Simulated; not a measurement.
# Quasiparticle gap of Ga2Se3 (Cc)

How far does one-shot GW move the LDA gap of Ga2Se3 (Cc)?

Method: LDA, then G0W0 on it, plane waves, PAW.

**1. Set-up**

The structure is monoclinic, space group Cc (No. 9). Conventional cell: a = 6.660 Å, b = 11.650 Å, c = 6.660 Å, α = 90.00°, β = 108.12°, γ = 90.00°. Nearest to Ga lie 4 Se at 2.32 to 2.47 Å. Nearest to Ga lie 4 Se at 2.34 to 2.48 Å. Se has 3 Ga at 2.47 Å nearest. Se has 3 Ga at 2.42 to 2.48 Å nearest. Nearest to Se lie 2 Ga at 2.32 to 2.34 Å. Farther neighbours and most contacts between anions are not listed.

Coordinates:

```cif
data_structure
_symmetry_space_group_name_H-M 'Cc'
_symmetry_Int_Tables_number 9
_cell_length_a 6.6600
_cell_length_b 11.6500
_cell_length_c 6.6600
_cell_angle_alpha 90.000
_cell_angle_beta 108.120
_cell_angle_gamma 90.000
_cell_volume 491.12
loop_
_atom_site_label
_atom_site_type_symbol
_atom_site_symmetry_multiplicity
_atom_site_Wyckoff_symbol
_atom_site_fract_x
_atom_site_fract_y
_atom_site_fract_z
_atom_site_occupancy
Ga1 Ga 4 a 0.96990 0.75680 0.99670 1
Ga2 Ga 4 a 0.50000 0.92020 0.00000 1
Se1 Se 4 a 0.35890 0.74280 0.10730 1
Se2 Se 4 a 0.83220 0.58180 0.11160 1
Se3 Se 4 a 0.86880 0.92070 0.13680 1
```

The cell and positions come from the Crystallography Open Database and are kept as given unless a step says otherwise. The default PAW set here is soft_2. Its files were made with PBE.

**2. Bands along the symmetry lines**

Levels along a band path and on the mesh show where this functional puts the band edges.

This step: DFT, LDA, plane waves, PAW.

Contents of input.yaml:

```yaml
crystal:
  lattice:
    - [3.33, -5.825, 0.0]
    - [3.33, 5.825, 0.0]
    - [-2.0713146338, 0.0, 6.3297121331]
  atoms:
    - { symbol: Ga, position: [0.2131, 0.7267, 0.9967] }
    - { symbol: Ga, position: [0.7267, 0.2131, 0.4967] }
    - { symbol: Ga, position: [0.5798, 0.4202, 0.0] }
    - { symbol: Ga, position: [0.4202, 0.5798, 0.5] }
    - { symbol: Se, position: [0.6161, 0.1017, 0.1073] }
    - { symbol: Se, position: [0.1017, 0.6161, 0.6073] }
    - { symbol: Se, position: [0.2504, 0.414, 0.1116] }
    - { symbol: Se, position: [0.414, 0.2504, 0.6116] }
    - { symbol: Se, position: [0.9481, 0.7895, 0.1368] }
    - { symbol: Se, position: [0.7895, 0.9481, 0.6368] }
kpoints:
  mp_grid: { grid: [4, 4, 4] }
  band_path:
    path:
      - [[0.0, 0.0, 0.0], [-0.5, 0.5, 0.0], [-0.5, 0.5, 0.5], [0.0, 0.0, 0.5], [0.0, 0.0, 0.0]]
      - [[-0.5, 0.0, 0.5], [0.0, 0.0, 0.0], [-0.5, 0.0, 0.0]]
    npoints: 10
hamiltonian:
  xc: lda
scf:
  occupations: { method: fermi_dirac, width: 0.02 }
  n_extra_bands: 7
output:
  eigenvalues: true
```

Command:

```sh
$ dft run input.yaml --threads 16 --pin off --max-ram 82944MiB --backend cuda --events-out ev --progress --plain --runs-dir out --devices 1 --max-vram 78GiB
```

Numbers of over 12 decimals in the logs are rounded to 6 here.

The log of the run:

```text
scf.n_extra_bands = 7 over 74 filled bands (N_el = 148.0): the run solves 81 bands
GPUs: using 1 of 1 available (devices: 1).
Engine: dft, aarch64-unknown-linux-gnu
Pseudopotentials: kind: paw
Pseudopotential: Ga, paw, valence charge 13, recommended cutoff 420 eV (normal), Ga.paw
Pseudopotential: Se, paw, valence charge 16, recommended cutoff 420 eV (normal), Se.paw
Functional definition: SPW92
  exchange = slater_x
  correlation = pw_c
device memory: the entry about to start is reckoned to put 5.4 GiB on a device that reports 120.4 GiB free (of which the cap on the GPU budget leaves the run 78.0 GiB)
GPU FFT provider: cuFFT
GPU libraries: cuBLAS 13.8.1, cuFFT 12.4.0, cuSOLVER 12.3.2
GPU matrix products: emulated (plane waves: as basis.precision tells), large ones in fixed point in workspaces of 1.00 GiB
Crystal: 10 atoms, lattice volume = 245.558 Å³
Basis set: ecut = 420 eV, 4803 PW (Γ)
Bands: 81, of which v1, the nominal top of the filled ones, is band 74 counted from 1 (73 counted from 0)
Symmetry: 2 space group operations
Space group: Cc (ITA 9), of the structure as read, at distance tolerance 6.3e-5 Å
k-points: 24 of 64 (time reversal used)
Non-local potential: Ga, projectors of the file, l = 0: 2, l = 1: 2, l = 2: 3, l = 3: 1
Non-local potential: Se, projectors of the file, l = 0: 2, l = 1: 2, l = 2: 3, l = 3: 1
PAW form: soft (Blöchl's): semilocal exchange-correlation on the pseudo side does not see the compensation charge
PAW frozen core: Ga, regenerated for the run's functional, and the local potential with it (the file was generated under x = pbe(κ = 0.804, μ = 0.219515), c = pbe(β = 0.066725))
PAW frozen core: Se, regenerated for the run's functional, and the local potential with it (the file was generated under x = pbe(κ = 0.804, μ = 0.219515), c = pbe(β = 0.066725))
PAW one-centre angular grid: Ga, 590 points (default); XC on 64 Gauss nodes
PAW one-centre angular grid: Se, 590 points (default); XC on 64 Gauss nodes
Initial density: superposition of atomic densities (neutral atoms: chi_scale 0, normalization atom), corrected by the library's trained network
Initial wavefunctions: pseudopotential atomic-orbital guess
GPU buffer pool allocated for 91125 grid points (all kernels)
GPU transforms: local potential and band sums: pruned to the plane-wave sphere, on 45×45×45
Functional: x = slater, c = lda
SCF iter   1: F=—  HF=-47132.886972 eV  |F-HF|=—  |Δ(HF+E_count)|=         —  Δρ=5.33e-3  dr2=4.20e-2  ethr=1.77e-3  ⟨swp⟩=6.0  Hψ=7754  notcnv=0
preconditioner: auto → Resta (q_TF=auto, 2.508 Å⁻¹)  ε∞=4.0  [insulator: Δε(μ)=0.945 eV  Ē_g=12.821 eV  σ=0.020 eV  W_gap=1.00  n_scr=64 (ndim 8)  ℏωp=22.2 eV  f_vac=0.076  D(μ)=0.00/eV (n_scr^D=0)  ε∞_Penn≈4.0]
SCF iter   2: F=—  HF=-47132.876097 eV  |F-HF|=—  |Δ(HF+E_count)|=   1.09e-2  Δρ=2.66e-3  dr2=1.02e-2  ethr=2.84e-5  ⟨swp⟩=3.0  Hψ=4296  notcnv=0  defer=24
SCF iter   3: F=—  HF=-47132.874672 eV  |F-HF|=—  |Δ(HF+E_count)|=   1.43e-3  Δρ=7.67e-4  dr2=7.67e-4  ethr=6.89e-6  ⟨swp⟩=2.0  Hψ=2496  notcnv=0  defer=24
SCF iter   4: F=—  HF=-47132.874560 eV  |F-HF|=—  |Δ(HF+E_count)|=   1.12e-4  Δρ=2.12e-4  dr2=1.08e-4  ethr=5.18e-7  ⟨swp⟩=2.0  Hψ=2544  notcnv=0  defer=24
SCF iter   5: F=—  HF=-47132.874156 eV  |F-HF|=—  |Δ(HF+E_count)|=   4.04e-4  Δρ=6.87e-5  dr2=1.67e-5  ethr=7.29e-8  ⟨swp⟩=2.0  Hψ=2976  notcnv=0  defer=24
SCF iter   6: F=—  HF=-47132.874440 eV  |F-HF|=—  |Δ(HF+E_count)|=   2.85e-4  Δρ=2.10e-5  dr2=1.51e-6  ethr=1.13e-8  ⟨swp⟩=3.0  Hψ=3696  notcnv=0  defer=24
SCF iter   7: F=—  HF=-47132.874441 eV  |F-HF|=—  |Δ(HF+E_count)|=   4.49e-7  Δρ=6.48e-6  dr2=1.22e-7  ethr=1.02e-9  ⟨swp⟩=2.0  Hψ=2976  notcnv=0  defer=24
SCF iter   8: F=-47132.874441 eV  HF=-47132.874441 eV  |F-HF|=3.90e-8  |Δ(HF+E_count)|=   3.48e-9  Δρ=3.12e-6  dr2=2.18e-8  ethr=6.76e-11  ⟨swp⟩=7.0  Hψ=6459  notcnv=0
SCF 1 converged in 8 iterations: F = -47132.874441 eV  dr2 = 2.18e-8
  greatest PAW one-centre occupation: 1.000 electrons in one spin orbital (limit 2), on the Se atom at site 9 (counted from 0), in its partial waves of l = 2
device memory: the entry about to start is reckoned to put 11.3 GiB on a device that reports 120.4 GiB free (of which the cap on the GPU budget leaves the run 78.0 GiB)
NSCF: frozen V_eff on 62 k-points, pencils in batches of 32, up to order 360
SCF converged after 8 iterations
Free energy (F): -47132.874441 eV
Harris-Foulkes:  -47132.874441 eV  (|F-HF|=3.90e-8)
Internal energy: -47132.874441 eV  (E = F + TS)
E sigma→0 (E₀):  -47132.874441 eV
Fermi energy:    7.251524 eV
--- Per-component energies (eV) ---
  E_band       = -2712.711587
  E_kinetic    = 1177.073600
  E_local      = -23743.909687  (includes V_loc(G=0)·N_el)
  E_nonlocal   = -1823.588589
  E_hartree    = 11442.028299
  E_xc         = -894.863734
  E_vxc        = -822.956287  (∫ρ·V_xc dr)
  E_paw        = -18617.993303  (= ΣΔE_a)
  E_vpaw       = -383.388135  (= ΣTr[D̂ρ^β])
  E_aug_tail   = -0.004061  (compensation charges beyond the density's cutoff)
  E_ewald      = -14691.835058
  E_core_change = 20.218093  (= ΣΔE_core)
  E_smearing   = -0.000000  (= −TS)
  E_closure    = -0.000000  (closes the sum)
  Σ components = -47132.874441   (vs F -47132.874441, Δ=0.00e0)
--- Band table (eV; the first three rows and the last of 24) ---
  k-point 0: bands = [... 70 lower, 5.7726, 6.2481, 6.5696, 6.7568, 7.7456, 8.3608, 9.1575, 9.6195, ... 3 higher]
  k-point 1: bands = [... 70 lower, 5.7406, 5.9079, 6.3455, 6.4938, 8.5299, 8.5807, 9.3356, 9.6317, ... 3 higher]
  k-point 2: bands = [... 70 lower, 5.8160, 5.8160, 6.3438, 6.3438, 8.7791, 8.7791, 9.4252, 9.4252, ... 3 higher]
  k-point 23: bands = [... 70 lower, 5.0043, 5.0043, 5.8996, 5.8996, 9.3020, 9.3020, 9.4847, 9.4847, ... 3 higher]
```

It took 1.8 s on 1 × NVIDIA GB200 (shared by 2 runs) with 16 threads of Arm Neoverse V2, shared host; peak memory 1.2 GiB; 2.7 s of CPU time.

Numbers from this step:

```
filled bands         : 74
gap                  : 0.9888 eV
valence top at       : Γ
conduction bottom at : Γ
least direct gap     : 0.9888 eV
```

Over mesh and path the gap is 0.989 eV, direct, at k = Γ.

The electronic bands at the labelled points (eV, zero at the top of the highest nominally filled band):

| point | band 71 | band 72 | band 73 | band 74 | band 75 | band 76 | band 77 | band 78 |
| --- | --- | --- | --- | --- | --- | --- | --- | --- |
| Γ | -0.98 | -0.51 | -0.19 | 0.00 | 0.99 | 1.60 | 2.40 | 2.86 |
| halfway | -1.49 | -0.79 | -0.69 | -0.14 | 1.72 | 2.11 | 2.38 | 2.74 |
| Y | -1.21 | -1.18 | -0.67 | -0.17 | 1.55 | 1.81 | 2.14 | 2.53 |
| halfway | -1.54 | -1.49 | -0.82 | -0.55 | 2.17 | 2.18 | 2.54 | 2.86 |
| M | -1.75 | -1.75 | -0.86 | -0.86 | 2.55 | 2.55 | 2.73 | 2.73 |
| halfway | -1.37 | -1.37 | -0.66 | -0.66 | 2.50 | 2.50 | 2.83 | 2.83 |
| A | -0.94 | -0.94 | -0.41 | -0.41 | 2.02 | 2.02 | 2.67 | 2.67 |
| halfway | -1.02 | -0.85 | -0.41 | -0.26 | 1.77 | 1.82 | 2.58 | 2.87 |
| Γ | -0.98 | -0.51 | -0.19 | 0.00 | 0.99 | 1.60 | 2.40 | 2.86 |
| jump to L2 | -1.50 | -1.22 | -0.81 | -0.51 | 1.44 | 1.84 | 2.14 | 2.56 |
| halfway | -1.22 | -1.12 | -0.64 | -0.36 | 1.96 | 2.23 | 2.32 | 2.47 |
| Γ | -0.98 | -0.51 | -0.19 | 0.00 | 0.99 | 1.60 | 2.40 | 2.86 |
| halfway | -1.55 | -1.23 | -0.56 | -0.10 | 1.98 | 2.50 | 2.91 | 3.07 |
| V2 | -1.66 | -1.46 | -0.93 | -0.19 | 2.33 | 2.49 | 2.59 | 3.14 |

[end of part 1 of 2]

[Paths, hosts, dates, memory and timing lines, banners, echoed tables and standing remarks are left out of the program output.]

[Logs are printed without paths, hosts, clocks, repeated set-up lines and the standing remarks that a program may print on its own settings, such as how far it seeks lower states.]

[Runs of the session that timed out or met a known fault of the program may be left out.]

[Cells called generated may have been cut or substituted from an entry of the Crystallography Open Database or the Materials Project.]

[Hosts, paths, dates, database ids (printed as entryN), source tags and the programs' standing remarks are cut or masked in the printed files.]

[Where an RPA ε∞ is given, it is that of the G0W0 mesh and is not shown converged in it. Names of k-points follow the symmetry that the program found, which can be lower than the space group named. Band edges on a path are those of the sampled points; other points can move an edge, and change direct to indirect where valleys lie close.]

[Hybrid gaps are those of their k-mesh and are not shown converged in it.]
